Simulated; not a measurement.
# BaCeO3 (Pm-3m): from the cell to its phonons, part 3 of 3

How does BaCeO3 (Pm-3m) vibrate, and is this structure a minimum?

DFT PBEsol+U, scalar-relativistic, plane waves, PAW.

So far. Step 3 (Relaxing to small forces for the phonons): The forces vanish by symmetry and the pressure is 0.008 GPa, within the tolerances set. The cell now holds 17.36 Å³/atom. Step 4 (Linear response at the zone centre): Before it was imposed, the acoustic sum rule was missed by 2.9e-4 eV/Å² and the charge sum rule by 0.0034 e. Small misses are needed for a sound result but don't prove that mesh and cutoff are converged. The relaxed cell has a = 4.428 Å (conventional setting).

The database entry behind the starting cell is an old determination (1934), so it need not match the best structure at ambient conditions.

## Step 5: Phonons on a q mesh (continued)

Frequencies (cm⁻¹) solved at each irreducible wavevector; negative means imaginary. Frequencies by wavevector, by row:

| q in reciprocal lattice units | star | mode 1 | mode 2 | mode 3 | mode 4 | mode 13 | mode 14 | mode 15 |
| --- | --- | --- | --- | --- | --- | --- | --- | --- |
| 0 0 0 | 1 | -90.8 | -90.8 | -90.8 | 0 | 459 | 459 | 459 |
| 0 0 0.25 | 6 | -71.7 | -71.7 | 25.2 | 25.2 | 458.1 | 458.1 | 653.3 |
| 0 0 -0.5 | 3 | -44.1 | -44.1 | 24.6 | 24.6 | 457.1 | 457.1 | 664.4 |
| 0 0.25 0.25 | 12 | -110.6 | -67.1 | -49.3 | 43.9 | 442.9 | 457.2 | 679.9 |
| 0 0.25 -0.5 | 12 | -123.1 | -52.4 | -49.4 | -10.4 | 437.5 | 456.1 | 696 |
| 0 -0.5 -0.5 | 3 | -160.2 | -80 | -80 | 40.8 | 426.9 | 454.9 | 718.2 |
| 0.25 0.25 0.25 | 8 | -114.5 | -104 | -104 | -17.6 | 440.6 | 440.6 | 701.9 |
| 0.25 0.25 -0.5 | 12 | -133.6 | -118.5 | -101.7 | -32.1 | 433 | 438.2 | 717.7 |
| 0.25 -0.5 -0.5 | 6 | -166.7 | -130.8 | -130.8 | -27.4 | 423.3 | 433.6 | 734.7 |
| -0.5 -0.5 -0.5 | 1 | -173.1 | -173.1 | -173.1 | -31.9 | 419.7 | 419.7 | 748.8 |

Interpolated from a 4×4×4 q mesh, with the LO-TO term (at Γ the limit along the path; where Γ stands inside the path, tables give the limit on arrival). The phonon branches at the labelled points (cm⁻¹):

| point | branch 1 | branch 2 | branch 3 | branch 4 | branch 12 | branch 13 | branch 14 | branch 15 |
| --- | --- | --- | --- | --- | --- | --- | --- | --- |
| Γ | -91 | -91 | 0 | 0 | 229 | 459 | 459 | 644 |
| halfway | -72 | -72 | 25 | 25 | 270 | 458 | 458 | 653 |
| X | -44 | -44 | 25 | 25 | 307 | 457 | 457 | 664 |
| halfway | -123 | -52 | -49 | -10 | 303 | 438 | 456 | 696 |
| M | -160 | -80 | -80 | 41 | 299 | 427 | 455 | 718 |
| halfway | -111 | -67 | -49 | 44 | 282 | 443 | 457 | 680 |
| Γ | -91 | -91 | 0 | 0 | 229 | 459 | 459 | 644 |
| halfway | -114 | -104 | -104 | -18 | 282 | 441 | 441 | 702 |
| R | -173 | -173 | -173 | -32 | 265 | 420 | 420 | 749 |
| halfway | -134 | -118 | -102 | -32 | 294 | 433 | 438 | 718 |
| X | -44 | -44 | 25 | 25 | 307 | 457 | 457 | 664 |
| jump to R | -173 | -173 | -173 | -32 | 265 | 420 | 420 | 749 |
| halfway | -167 | -131 | -131 | -27 | 283 | 423 | 434 | 735 |
| M | -160 | -80 | -80 | 41 | 299 | 427 | 455 | 718 |

The phonon density of states has structure finer than the step of the table below, so its rows give means over 25 cm⁻¹, whole bins alone (the curve runs from -175 to 755 cm⁻¹). Peaks (cm⁻¹: height): -75.0: 0.0373, -35.0: 0.0317, 35.0: 0.0338, 165.0: 0.0442, 295.0: 0.0402, 455.0: 0.0772, 715.0: 0.0151.

Tetrahedra on a 16×16×16 mesh, mean over bins of 10 cm-1. Interpolated from a 4×4×4 q mesh. The phonon density of states by wavenumber; means over each step:

| wavenumber (cm⁻¹) | phonon density of states (1/cm⁻¹/cell) |
| --- | --- |
| -150 | 0.0151 |
| -125 | 0.0171 |
| -100 | 0.0236 |
| -75 | 0.0330 |
| -50 | 0.0223 |
| -25 | 0.0237 |
| 0 | 0.0129 |
| 25 | 0.0234 |
| 50 | 0.0298 |
| 75 | 0.0285 |
| 100 | 0.0236 |
| 125 | 0.0285 |
| 150 | 0.0346 |
| 175 | 0.0376 |
| 200 | 0.0336 |
| 225 | 0.0284 |
| 250 | 0.0221 |
| 275 | 0.0159 |
| 300 | 0.0227 |
| 325 | 6.6e-4 |
| 350 | 0 |
| 375 | 0 |
| 400 | 3.6e-5 |
| 425 | 0.0254 |
| 450 | 0.0507 |
| 475 | 0.00390 |
| 500 | 0 |
| 525 | 0 |
| 550 | 1.5e-6 |
| 575 | 9.5e-6 |
| 600 | 1.0e-5 |
| 625 | 7.2e-5 |
| 650 | 0.00372 |
| 675 | 0.0108 |
| 700 | 0.0134 |
| 725 | 0.0101 |

The partial phonon density of states has structure finer than the step of the table below, so its rows give means over 25 cm⁻¹, whole bins alone (the curve runs from -182 to 780 cm⁻¹). Peaks (cm⁻¹: height): Ba -30.4: 0.0288, 36.2: 0.0215; Ce 169.2: 0.0200, 199.5: 0.0179, 296.2: 0.0074; O -115.1: 0.0198, -84.8: 0.0245, 169.2: 0.0218, 296.2: 0.0232, 453.5: 0.0549, 707.5: 0.0138.

Phonopy on the run's constants, 13x13x13 mesh, Gaussian sigma 6.9 cm-1. Interpolated from a 4×4×4 q mesh. Table of partial phonon density of states by wavenumber; means over each step; values in 1/cm⁻¹/cell:

| wavenumber (cm⁻¹) | Ba | Ce | O |
| --- | --- | --- | --- |
| -150 | 1.1e-4 | 6.6e-5 | 0.0150 |
| -125 | 7.6e-4 | 1.7e-4 | 0.0166 |
| -100 | 0.00491 | 3.3e-4 | 0.0176 |
| -75 | 0.0128 | 5.1e-4 | 0.0187 |
| -50 | 0.0132 | 3.6e-4 | 0.00933 |
| -25 | 0.0219 | 5.6e-4 | 0.00490 |
| 0 | 0.00482 | 4.3e-4 | 0.00179 |
| 25 | 0.0150 | 0.00318 | 0.00726 |
| 50 | 0.0167 | 0.00393 | 0.00938 |
| 75 | 0.0119 | 0.00525 | 0.0102 |
| 100 | 0.00464 | 0.00819 | 0.0124 |
| 125 | 0.00159 | 0.0124 | 0.0140 |
| 150 | 0.00184 | 0.0153 | 0.0168 |
| 175 | 0.00263 | 0.0172 | 0.0177 |
| 200 | 0.00213 | 0.0171 | 0.0145 |
| 225 | 0.00216 | 0.0144 | 0.0120 |
| 250 | 0.00191 | 0.00857 | 0.0119 |
| 275 | 5.1e-4 | 0.00334 | 0.0124 |
| 300 | 3.6e-4 | 0.00542 | 0.0163 |
| 325 | 9.3e-6 | 3.2e-4 | 6.5e-4 |
| 350 | 0 | 0 | 0 |
| 375 | 0 | 0 | 0 |
| 400 | 0 | 2.6e-6 | 6.5e-4 |
| 425 | 4.9e-6 | 2.9e-4 | 0.0251 |
| 450 | 1.6e-5 | 0.00165 | 0.0465 |
| 475 | 6.2e-7 | 2.6e-4 | 0.00560 |
| 500 | 0 | 0 | 4.6e-7 |
| 525 | 0 | 0 | 0 |
| 550 | 0 | 0 | 0 |
| 575 | 0 | 0 | 0 |
| 600 | 0 | 0 | 0 |
| 625 | 5.2e-7 | 7.1e-6 | 9.1e-5 |
| 650 | 2.5e-5 | 2.0e-4 | 0.00373 |
| 675 | 4.7e-5 | 3.0e-4 | 0.0103 |
| 700 | 2.5e-5 | 2.3e-4 | 0.0129 |
| 725 | 4.3e-6 | 1.1e-4 | 0.0100 |
| 750 | 0 | 1.3e-5 | 0.00198 |

Symmetry leaves 10 wavevectors to solve. The lowest mode among them, the acoustic zeros apart, lies at q = (-0.5, -0.5, -0.5) and is imaginary, 173.1i cm⁻¹, so the energy falls along it.

## Step 6: Summary of results

```yaml
space_group_after_relaxation_within_0p01_a: Pm-3m
volume_per_atom: 17.4 Å³
gap_on_the_k_mesh: 2.88 eV
highest_optical_mode_at_the_zone_centre_no_lo_to_term: 459 cm⁻¹
top_of_the_zone_centre_spectrum_with_the_field: 644 cm⁻¹
lowest_optical_zone_centre_mode: -90.8 cm⁻¹
mean_high_frequency_dielectric_constant: 5.02
largest_born_charge_third_of_the_trace: 5.61 e
lowest_mode_on_the_q_mesh_acoustic_modes_at_gamma_apart: -173 cm⁻¹
highest_frequency_on_the_path_or_at_a_solved_wavevector: 749 cm⁻¹
imaginary_modes_on_the_4x4x4_q_mesh: yes
```

In words: Modes are clearly imaginary (beyond 10i cm⁻¹) at 10 of the 10 irreducible wavevectors, most at q = (-0.5, -0.5, -0.5) (173.1i cm⁻¹), so this structure is not a minimum of the energy. Without the field, the optical modes at Γ span -91 to 459 cm⁻¹ (negative means imaginary). The highest mode in this list at Γ, 459.0 cm⁻¹, is mostly motion of O (95 % of the kinetic energy). With the macroscopic field of the longitudinal modes the top of the zone-centre spectrum lies at 644 cm⁻¹, against 459 cm⁻¹ without it. Among the real modes, the strongest infrared line is at 459 cm⁻¹. With the field response the log warns that the k mesh is coarse for the force constants too, so the frequencies may not be converged. Spin-orbit coupling is left out, which can matter for the heavy elements here. These are harmonic frequencies at zero temperature: anharmonic shifts, linewidths and thermal expansion are left out.

Wall times in the study that this comes from, which may hold more runs than are used here (PBEsol+U, BaCeO3, 5 atoms, k-mesh 4×4×4, cutoff 420 eV), all on 8 threads of AMD EPYC 7R43 (Zen 3), shared host:

| run | q-mesh | runs | wall time |
| --- | --- | --- | --- |
| cell relaxation | – | 2 | 1.8 to 5 s each |
| DFPT phonons | – | 1 | 18 s |
| DFPT phonons | 4×4×4 | 1 | 2.4 min |

[Logs are printed without paths, hosts, clocks, repeated set-up lines and the standing remarks that a program may print on its own settings, such as how far it seeks lower states.]

[Hosts, paths, dates, database ids (printed as entryN), source tags and the programs' standing remarks are cut or masked in the printed files.]
